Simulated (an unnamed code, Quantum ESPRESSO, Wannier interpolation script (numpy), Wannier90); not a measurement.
# VAu4: anomalous Hall and Nernst conductivities from Wannier functions, part 3 of 4

Wanted: a Wannier model of VAu4 with spin–orbit coupling, checked against the run, and its Hall response.

Quantum ESPRESSO and Wannier90; PBE, plane waves, spinors with spin–orbit coupling; Wannier interpolation.

So far. Step 2 (SCF on spinors): The run ends ferromagnetic, in the typed pattern.

## 9. Sums over the zone

Level of this step: Wannier interpolation of PBE plane-wave DFT on spinors with spin-orbit coupling, PseudoDojo norm-conserving fully relativistic potentials; rigid bands, intrinsic parts; majority spin along the axis (Wannier interpolation script (numpy)).

The Berry curvature peaks sharply where spin–orbit coupling splits states near the Fermi energy, so the sum is repeated on finer meshes, and a temperature smooths the occupation step.

A script takes Wannier90's subspace and gauge as they are, with no iterations of its own, and reads the exact spin matrices. Pairs of states closer than 0.02 eV are damped in the spin and orbital sums (the key broadening serves the optics alone). Meshes are rounded to multiples of the Wannier mesh, and the results are averaged over the point group, which imposes its zeros and equalities. Vectors are given as (σ_yz, σ_zx, σ_xy). The axis is that of the majority spin, which the programs print as a positive magnetization (up less down electrons); the magnetic moment of electrons points against their spin, so papers that count along it give the other sign.

Input file berry.in:

```
seed = w
model = wannier90
reduce_mesh = true
fermi_energy = 19.49367
temperature = 300
threads = 8
electrons = 49
moments = -0.000 -0.000 1.897  -0.000 0.000 -0.008  -0.000 0.000 -0.008  0.000 -0.000 -0.008  0.000 -0.000 -0.008
meshes = 16 16 16  36 36 36  56 56 56
outer_window = 9.69 58.71
frozen_window = 9.69 22.49
broadening = 0.1
plane = -0.0 -0.5 -0.5  0 1 0  0 0 1
plane_points = 61
node_window = 0.2
node_mesh = 10
```

Launch:

```console
$ python berry.py berry.in
```

What it wrote:

```text
Wannier interpolation of Berry-phase quantities

 bands 182, functions 90, k-points 64 (4 4 4), neighbours 12
 states in the outer window: 170 to 180; frozen: 56 to 60
 subspace: Omega_I = 68.4152 A^2 [...]; least singular value of the projections 1.75e-01; [...]; share on the trial orbitals 0.9962
 total spread 118.4873 A^2
   n      centre (A)                     spread (A^2)
   1    0.0000    0.0000    0.0000     1.9537
   2    0.0000    0.0000    0.0000     2.0373
   3    0.0000    0.0000    0.0000     2.0504
   4    0.0000    0.0000    0.0000     2.1554
   5    0.0000    0.0000    0.0000     2.0480
   6    0.0000    0.0000    0.0000     2.1540
[...]
sums are averaged over 8 operations of the point group (0 with time reversal)
 Fermi level of the model for 49 electrons at 300 K: 19.5009 eV (+7 meV from the typed one)
 model ready after 30 s

 anomalous Hall conductivity at the Fermi level (S/cm)
   mesh            T = 0: yz          zx          xy    |  T: yz          zx          xy       seconds   points summed
   16   16   16          0.0         0.0     -1207.9  |         0.0         0.0     -1143.8      17.9      4096
   36   36   36          0.0         0.0     -1165.3  |         0.0         0.0     -1140.2      29.8      6720
   56   56   56          0.0         0.0     -1197.1  |         0.0         0.0     -1175.6      97.8     24064
 mesh 16 16 16: spin Hall z:xy x:yz y:zx     456.6     620.1     720.2; orbital     640.6     276.1     891.4; Nernst   0.000   0.000   1.130
 mesh 36 36 36: spin Hall z:xy x:yz y:zx     452.9     637.5     734.9; orbital     638.3     192.9     901.1; Nernst   0.000   0.000   1.229
 mesh 56 56 56: spin Hall z:xy x:yz y:zx     449.5     638.6     736.3; orbital     637.4     208.3     902.4; Nernst   0.000   0.000   1.187
 largest part removed by the averaging on the shifted mesh 16 16 16 (noise of model and mesh): ahc 30, shc 120, ohc 127

 at the Fermi level, T = 300 K: states below 49.000, density of states 4.026 /eV a cell
 anomalous Nernst conductivity yz zx xy (A/(m K)):     0.000     0.000     1.187
 plasma energies xx yy zz (eV):    2.916    2.916    3.209
 spin moment of the model (muB):    0.000    0.000    1.976
 orbital moment about the atoms (muB):   0.0000   0.0000   0.0823
 spin Hall conductivity ((hbar/e) S/cm); rows current, columns field
   x         0.0        0.0      329.9
             0.0        0.0      638.6
           -99.8     -736.3        0.0
   y         0.0        0.0     -638.6
             0.0        0.0      329.9
           736.3      -99.8        0.0
   z       -50.6      449.5        0.0
          -449.5      -50.6        0.0
             0.0        0.0      -50.4
 orbital (atom-centred) Hall conductivity ((hbar/e) S/cm); rows current, columns field
   x         0.0        0.0      207.7
             0.0        0.0      208.3
            96.9     -902.4        0.0
   y         0.0        0.0     -208.3
             0.0        0.0      207.7
           902.4       96.9        0.0
   z      -216.8      637.4        0.0
          -637.4     -216.8        0.0
             0.0        0.0     -658.9
[...]
curvature map on 61 x 61 points: largest |Omega| x y z (A^2)      326.0      846.5      146.6

 touching points of neighbouring bands within 0.2 eV: 40 found (44 s; the search isn't exhaustive)
    k (fractional)              lower band  E-EF (eV)  Chern number
   0.3934  -0.3934   0.4283       49      -0.044 line or unresolved
  -0.3685   0.4833   0.0329       49       0.178       -1
   0.1035  -0.1035  -0.4854       48       0.048 line or unresolved
  -0.0650   0.1947  -0.1766       47      -0.175 line or unresolved
   0.2226   0.2226   0.2774       50       0.171       +1
   0.4283  -0.4283  -0.3934       49      -0.044 line or unresolved
  -0.0752  -0.0752  -0.4248       49       0.179 line or unresolved
   0.4248   0.4248   0.0752       49       0.179 line or unresolved
  -0.3793   0.3793   0.4240       49      -0.047 line or unresolved
  -0.4026   0.4026  -0.0858       48      -0.031 line or unresolved
   0.0752   0.0752   0.4248       49       0.179 line or unresolved
  -0.2349   0.2349   0.2338       48      -0.096 line or unresolved
  -0.2774  -0.2774  -0.2226       50       0.171       +1
  -0.3235  -0.3235   0.3235       50       0.043       +1
   0.4408  -0.2350   0.3507       50       0.104       +1
  -0.3787   0.3787  -0.3509       49      -0.077 line or unresolved
   0.3947   0.3950  -0.3948       51       0.135 line or unresolved
  -0.4248  -0.4248  -0.0752       49       0.179 line or unresolved
  -0.0329   0.1478  -0.4833       49       0.178       -1
  -0.0833   0.0833   0.3974       48      -0.033 line or unresolved
  -0.3790  -0.2549  -0.1145       50       0.152       -1
   0.0329  -0.1478   0.4833       49       0.178       +1
  -0.4335   0.2378   0.3355       48      -0.144       +1
   0.2512  -0.2512  -0.2410       48      -0.119 line or unresolved
   0.3790   0.2549   0.1145       50       0.152       +1
   0.2516   0.1145   0.3790       50       0.152       -1
   0.3685  -0.4833  -0.0329       49       0.178       +1
  -0.4441  -0.3575   0.4546       51       0.113 line or unresolved
   0.4050   0.1279   0.1179       50       0.123 line or unresolved
  -0.1122   0.3996   0.0559       49      -0.152       +1
  -0.4546  -0.3470   0.3575       51       0.113 line or unresolved
  -0.1145  -0.2516  -0.2549       50       0.152       +1
   0.2659  -0.2659  -0.2556       48      -0.139 line or unresolved
  -0.3478  -0.3478  -0.1522       50       0.162 line or unresolved
  -0.3681   0.3681  -0.0651       48      -0.028 line or unresolved
  -0.1924  -0.4936  -0.1030       50       0.158       +1
   0.0650  -0.1947   0.1766       47      -0.175 line or unresolved
  -0.4766   0.4751   0.0871       48       0.155 line or unresolved
   0.1924   0.4936   0.1030       50       0.158       -1
  -0.2643   0.2643  -0.2703       48      -0.144 line or unresolved

 done after 269 s
```

Elapsed: 4.5 min, on 8 threads of Arm Neoverse V2, shared host; peak memory 1.9 GiB.

The model follows the run's bands within 1.5 eV of the Fermi energy to 5.8 meV r.m.s. and 42 meV at worst, inside the 50 and 400 meV that were set as limits.

On the meshes from coarse to fine the Hall conductivity along the spin axis at 300 K reads -1144, -1140 and -1176 S/cm. The last step changes it by about 3 %.

On the meshes from coarse to fine the spin Hall component z:xy at 300 K reads 457, 453 and 450 (hbar/e) S/cm. The last step changes it by under 1 %, so at the Fermi energy the sum has settled for this model.

T = 300 K, mesh [56, 56, 56]. Anomalous Hall conductivity, xy against shift of the Fermi energy, zero at the neutral filling:

```
shift of the Fermi energy (eV)  anomalous Hall conductivity, xy (S/cm)
                         -1.50                                     559
                         -1.40                                     362
                         -1.30                                     139
                         -1.20                                     134
                         -1.10                                     132
                         -1.00                                     103
                         -0.90                                     118
                         -0.80                                    53.6
                         -0.65                                    -109
                         -0.55                                    -308
                         -0.45                                    -316
                         -0.35                                    -531
                         -0.25                                    -982
                         -0.15                                    -911
                         -0.05                                   -1057
                          0.00                                   -1176
                          0.05                                   -1229
                          0.15                                   -1125
                          0.25                                    -830
                          0.35                                    -317
                          0.45                                    -347
                          0.55                                    -355
                          0.65                                    -275
                          0.80                                   -93.8
                          0.90                                     151
                          1.00                                     354
                          1.10                                     113
                          1.20                                    -223
                          1.30                                     186
                          1.40                                     944
                          1.50                                     847
```

T = 300 K, mesh [56, 56, 56]. The anomalous Nernst conductivity, xy by shift of the Fermi energy, zero at the neutral filling:

shift of the Fermi energy (eV), anomalous Nernst conductivity, xy (A/(m K)) and a bar from the least value:
```
    -1.50      -0.83 ###############
    -1.40       2.30 ##########################
    -1.35       1.62 ########################
    -1.25       0.02 ##################
    -1.20      -0.14 ##################
    -1.10       0.49 ####################
    -1.00      -0.31 #################
    -0.95      -0.08 ##################
    -0.85       0.47 ####################
    -0.75       0.69 ####################
    -0.70       0.88 #####################
    -0.60       1.54 #######################
    -0.55       0.69 ####################
    -0.45       0.41 ###################
    -0.35       3.55 ##############################
    -0.30       3.41 ##############################
    -0.20      -0.54 ################
    -0.10       1.09 ######################
    -0.05       1.90 ########################
     0.00       1.19 ######################
     0.05       0.56 ####################
     0.10      -0.69 ################
     0.20      -1.85 ############
     0.30      -3.98 #####
     0.35      -0.95 ###############
     0.45       0.19 ###################
     0.55      -0.44 #################
     0.60      -0.60 ################
     0.70      -1.19 ##############
     0.75      -0.85 ###############
     0.85      -1.79 ############
     0.95      -1.51 #############
     1.00       0.34 ###################
     1.10       2.57 ###########################
     1.20       0.71 ####################
     1.25      -3.07 ########
     1.35      -5.38 
     1.40      -3.78 #####
     1.50       2.82 ############################
```

Bands and moments of 0 K. Anomalous Nernst conductivity, xy against T:

```
T (K)  anomalous Nernst conductivity, xy (A/(m K))
   50                                        0.215
  100                                         0.41
  150                                        0.542
  200                                        0.741
  300                                         1.19
  400                                         1.42
  500                                         1.42
```

T = 300 K, mesh [56, 56, 56]. Spin Hall conductivity, z:xy against shift of the Fermi energy, zero at the neutral filling:

```
shift of the Fermi energy (eV)  spin Hall conductivity, z:xy ((hbar/e) S/cm)
                         -1.50                                           734
                         -1.40                                           464
                         -1.30                                           319
                         -1.20                                           288
                         -1.10                                           275
                         -1.00                                           254
                         -0.90                                           224
                         -0.80                                           233
                         -0.65                                           348
                         -0.55                                           338
                         -0.45                                           357
                         -0.35                                           450
                         -0.25                                           437
                         -0.15                                           377
                         -0.05                                           420
                          0.00                                           450
                          0.05                                           580
                          0.15                                           801
                          0.25                                           628
                          0.35                                           354
                          0.45                                           239
                          0.55                                           186
                          0.65                                           169
                          0.80                                           173
                          0.90                                           187
                          1.00                                           168
                          1.10                                           157
                          1.20                                           236
                          1.30                                           396
                          1.40                                           602
                          1.50                                           325
```

Sign(Ω) log10(1 + |Ω|/Å²), Ω along z of the filled states over k along [0.0, 1.0, 0.0] and k along [0.0, 0.0, 1.0].

Values, 12 rows by 16 columns, each cell a mean:
```
 0.33  0.37  0.54  0.36  0.09  0.00  0.25  0.31  0.26  0.02  0.28  0.17  0.60  0.95  0.50  0.32
 0.51  0.44  0.46  0.17  0.37  0.11  0.45  0.75  0.28 -0.10  0.50  0.29  0.47  1.05  0.78  0.57
 0.55  0.42  0.44  0.06  0.30  0.46  0.61  0.69  0.85  0.61  0.99  0.49  0.37  0.76  0.68  0.78
 0.43  0.39  0.29 -0.10  0.41  0.24  0.97 -0.16  0.08  0.75  1.01 -0.47  0.07  0.53  0.62  0.58
 0.11  0.37  0.22 -0.07  0.23  0.11  0.37  0.61  0.15  0.77  0.60  0.83  0.54  0.58  0.79  0.36
 0.15  0.32  0.37  0.13  0.32  0.12  0.19  0.30  0.46  0.13 -0.16  0.68  0.34  0.51  0.65  0.37
 0.37  0.65  0.51  0.34  0.68 -0.16  0.13  0.46  0.30  0.19  0.12  0.32  0.13  0.37  0.32  0.15
 0.36  0.79  0.58  0.54  0.83  0.60  0.77  0.15  0.61  0.37  0.11  0.23 -0.07  0.22  0.37  0.11
 0.58  0.62  0.53  0.07 -0.47  1.01  0.75  0.08 -0.16  0.97  0.24  0.41 -0.10  0.29  0.39  0.43
 0.78  0.68  0.76  0.37  0.49  0.99  0.61  0.85  0.69  0.61  0.46  0.30  0.06  0.44  0.42  0.55
 0.57  0.78  1.05  0.47  0.29  0.50 -0.10  0.28  0.75  0.45  0.11  0.37  0.17  0.46  0.44  0.51
 0.32  0.50  0.95  0.60  0.17  0.28  0.02  0.26  0.31  0.25  0.00  0.09  0.36  0.54  0.37  0.33
```
Columns: k along [0.0, 1.0, 0.0] from -0.5 to 0.5; rows upwards: k along [0.0, 0.0, 1.0] from -0.5 to 0.5.

Touching points found near the Fermi energy:

```
     k1       k2       k3  lower band of the model  E - EF (eV)  Chern number (0: line or unresolved)
 0.3934  -0.3934   0.4283                       49       -0.044                                     0
-0.3685   0.4833   0.0329                       49        0.178                                    -1
 0.1035  -0.1035  -0.4854                       48        0.048                                     0
 -0.065   0.1947  -0.1766                       47       -0.175                                     0
 0.2226   0.2226   0.2774                       50        0.171                                     1
 0.4283  -0.4283  -0.3934                       49       -0.044                                     0
-0.0752  -0.0752  -0.4248                       49        0.179                                     0
 0.4248   0.4248   0.0752                       49        0.179                                     0
-0.3793   0.3793    0.424                       49       -0.047                                     0
-0.4026   0.4026  -0.0858                       48       -0.031                                     0
 0.0752   0.0752   0.4248                       49        0.179                                     0
-0.2349   0.2349   0.2338                       48       -0.096                                     0
-0.2774  -0.2774  -0.2226                       50        0.171                                     1
-0.3235  -0.3235   0.3235                       50        0.043                                     1
 0.4408   -0.235   0.3507                       50        0.104                                     1
-0.3787   0.3787  -0.3509                       49       -0.077                                     0
 0.3947    0.395  -0.3948                       51        0.135                                     0
-0.4248  -0.4248  -0.0752                       49        0.179                                     0
-0.0329   0.1478  -0.4833                       49        0.178                                    -1
-0.0833   0.0833   0.3974                       48       -0.033                                     0
 -0.379  -0.2549  -0.1145                       50        0.152                                    -1
 0.0329  -0.1478   0.4833                       49        0.178                                     1
-0.4335   0.2378   0.3355                       48       -0.144                                     1
 0.2512  -0.2512   -0.241                       48       -0.119                                     0
  0.379   0.2549   0.1145                       50        0.152                                     1
 0.2516   0.1145    0.379                       50        0.152                                    -1
 0.3685  -0.4833  -0.0329                       49        0.178                                     1
-0.4441  -0.3575   0.4546                       51        0.113                                     0
  0.405   0.1279   0.1179                       50        0.123                                     0
-0.1122   0.3996   0.0559                       49       -0.152                                     1
-0.4546   -0.347   0.3575                       51        0.113                                     0
-0.1145  -0.2516  -0.2549                       50        0.152                                     1
 0.2659  -0.2659  -0.2556                       48       -0.139                                     0
-0.3478  -0.3478  -0.1522                       50        0.162                                     0
-0.3681   0.3681  -0.0651                       48       -0.028                                     0
-0.1924  -0.4936   -0.103                       50        0.158                                     1
  0.065  -0.1947   0.1766                       47       -0.175                                     0
-0.4766   0.4751   0.0871                       48        0.155                                     0
 0.1924   0.4936    0.103                       50        0.158                                    -1
-0.2643   0.2643  -0.2703                       48       -0.144                                     0
```

(Part 3 of 4 ends here.)

[Logs and program files are shortened in this print: banners, set-up blocks, solver, clock and traceback lines can be left out without a mark of their own.]

[Logs are printed without paths, hosts, clocks, repeated set-up lines and the standing remarks that a program may print on its own settings, such as how far it seeks lower states.]

[Hosts, paths, dates, database ids (printed as entryN), source tags and the programs' standing remarks are cut or masked in the printed files.]

[Where a cell is said to come from a database of computed structures, the database is the Materials Project.]

[Lattice constants of own cells that a recipe calls measured were typed without a cited source.]

[This study's Quantum ESPRESSO runs used version 7.5.]
